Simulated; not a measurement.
An input for the program (MgIn2O4 (Fd-3m)):

```yaml
crystal:
  lattice:
    - [0.0, 4.529841, 4.529841]
    - [4.529841, 0.0, 4.529841]
    - [4.529841, 4.529841, 0.0]
  atoms:
    - { symbol: Mg, position: [0.75, 0.75, 0.75] }
    - { symbol: Mg, position: [0.5, 0.5, 0.5] }
    - { symbol: In, position: [0.625, 0.125, 0.125] }
    - { symbol: In, position: [0.125, 0.125, 0.125] }
    - { symbol: In, position: [0.125, 0.625, 0.125] }
    - { symbol: In, position: [0.125, 0.125, 0.625] }
    - { symbol: O, position: [0.369122, 0.369122, 0.369122] }
    - { symbol: O, position: [0.357366, 0.880878, 0.880878] }
    - { symbol: O, position: [0.880878, 0.880878, 0.357366] }
    - { symbol: O, position: [0.880878, 0.357366, 0.880878] }
    - { symbol: O, position: [0.369122, 0.369122, 0.892634] }
    - { symbol: O, position: [0.369122, 0.892634, 0.369122] }
    - { symbol: O, position: [0.880878, 0.880878, 0.880878] }
    - { symbol: O, position: [0.892634, 0.369122, 0.369122] }
kpoints:
  mp_grid: { grid: [4, 4, 4] }
hamiltonian:
  xc: lda
  pseudopotentials: { kind: paw, source: dft }
scf:
  occupations: { method: fixed }
gw:
  n_empty_bands: 1511
  ecut_chi: 234.0
  qp_bands: [v4, c4]
  qp_kpoints: band_edges
  screening: { model: contour_deformation }
```

```sh
dft run input.yaml --threads 3 --pin off --max-ram 92160MiB --backend cuda --events-out ev --progress --plain --runs-dir out --devices 1 --max-vram 13GiB
```

Q: Estimate wall time and host memory on 1 × NVIDIA H100 80GB HBM3 (shared by 6 runs) with 3 threads of AMD EPYC 7R13 (Zen 3), shared host.

It took 4.8 min; on shared hardware allow 2.4 min to 9.5 min. Peak host memory was 8.6 GiB. The sizes that set the cost: 12039 plane waves a state, 8 irreducible k points, 1587 bands summed, 1459 plane waves in the screening and 9 SCF cycles.

The screening grows as filled bands × empty bands × pairs of k points, times the square of the screening basis for the matrix.

[Paths, hosts, dates, memory and timing lines, banners, echoed tables and standing remarks are left out of the program output.]

[Logs are printed without paths, hosts, clocks, repeated set-up lines and the standing remarks that a program may print on its own settings, such as how far it seeks lower states.]

[Runs of the session that timed out or met a known fault of the program may be left out.]

[Cells called generated may have been cut or substituted from an entry of the Crystallography Open Database or the Materials Project.]

[Hosts, paths, dates, database ids (printed as entryN), source tags and the programs' standing remarks are cut or masked in the printed files.]
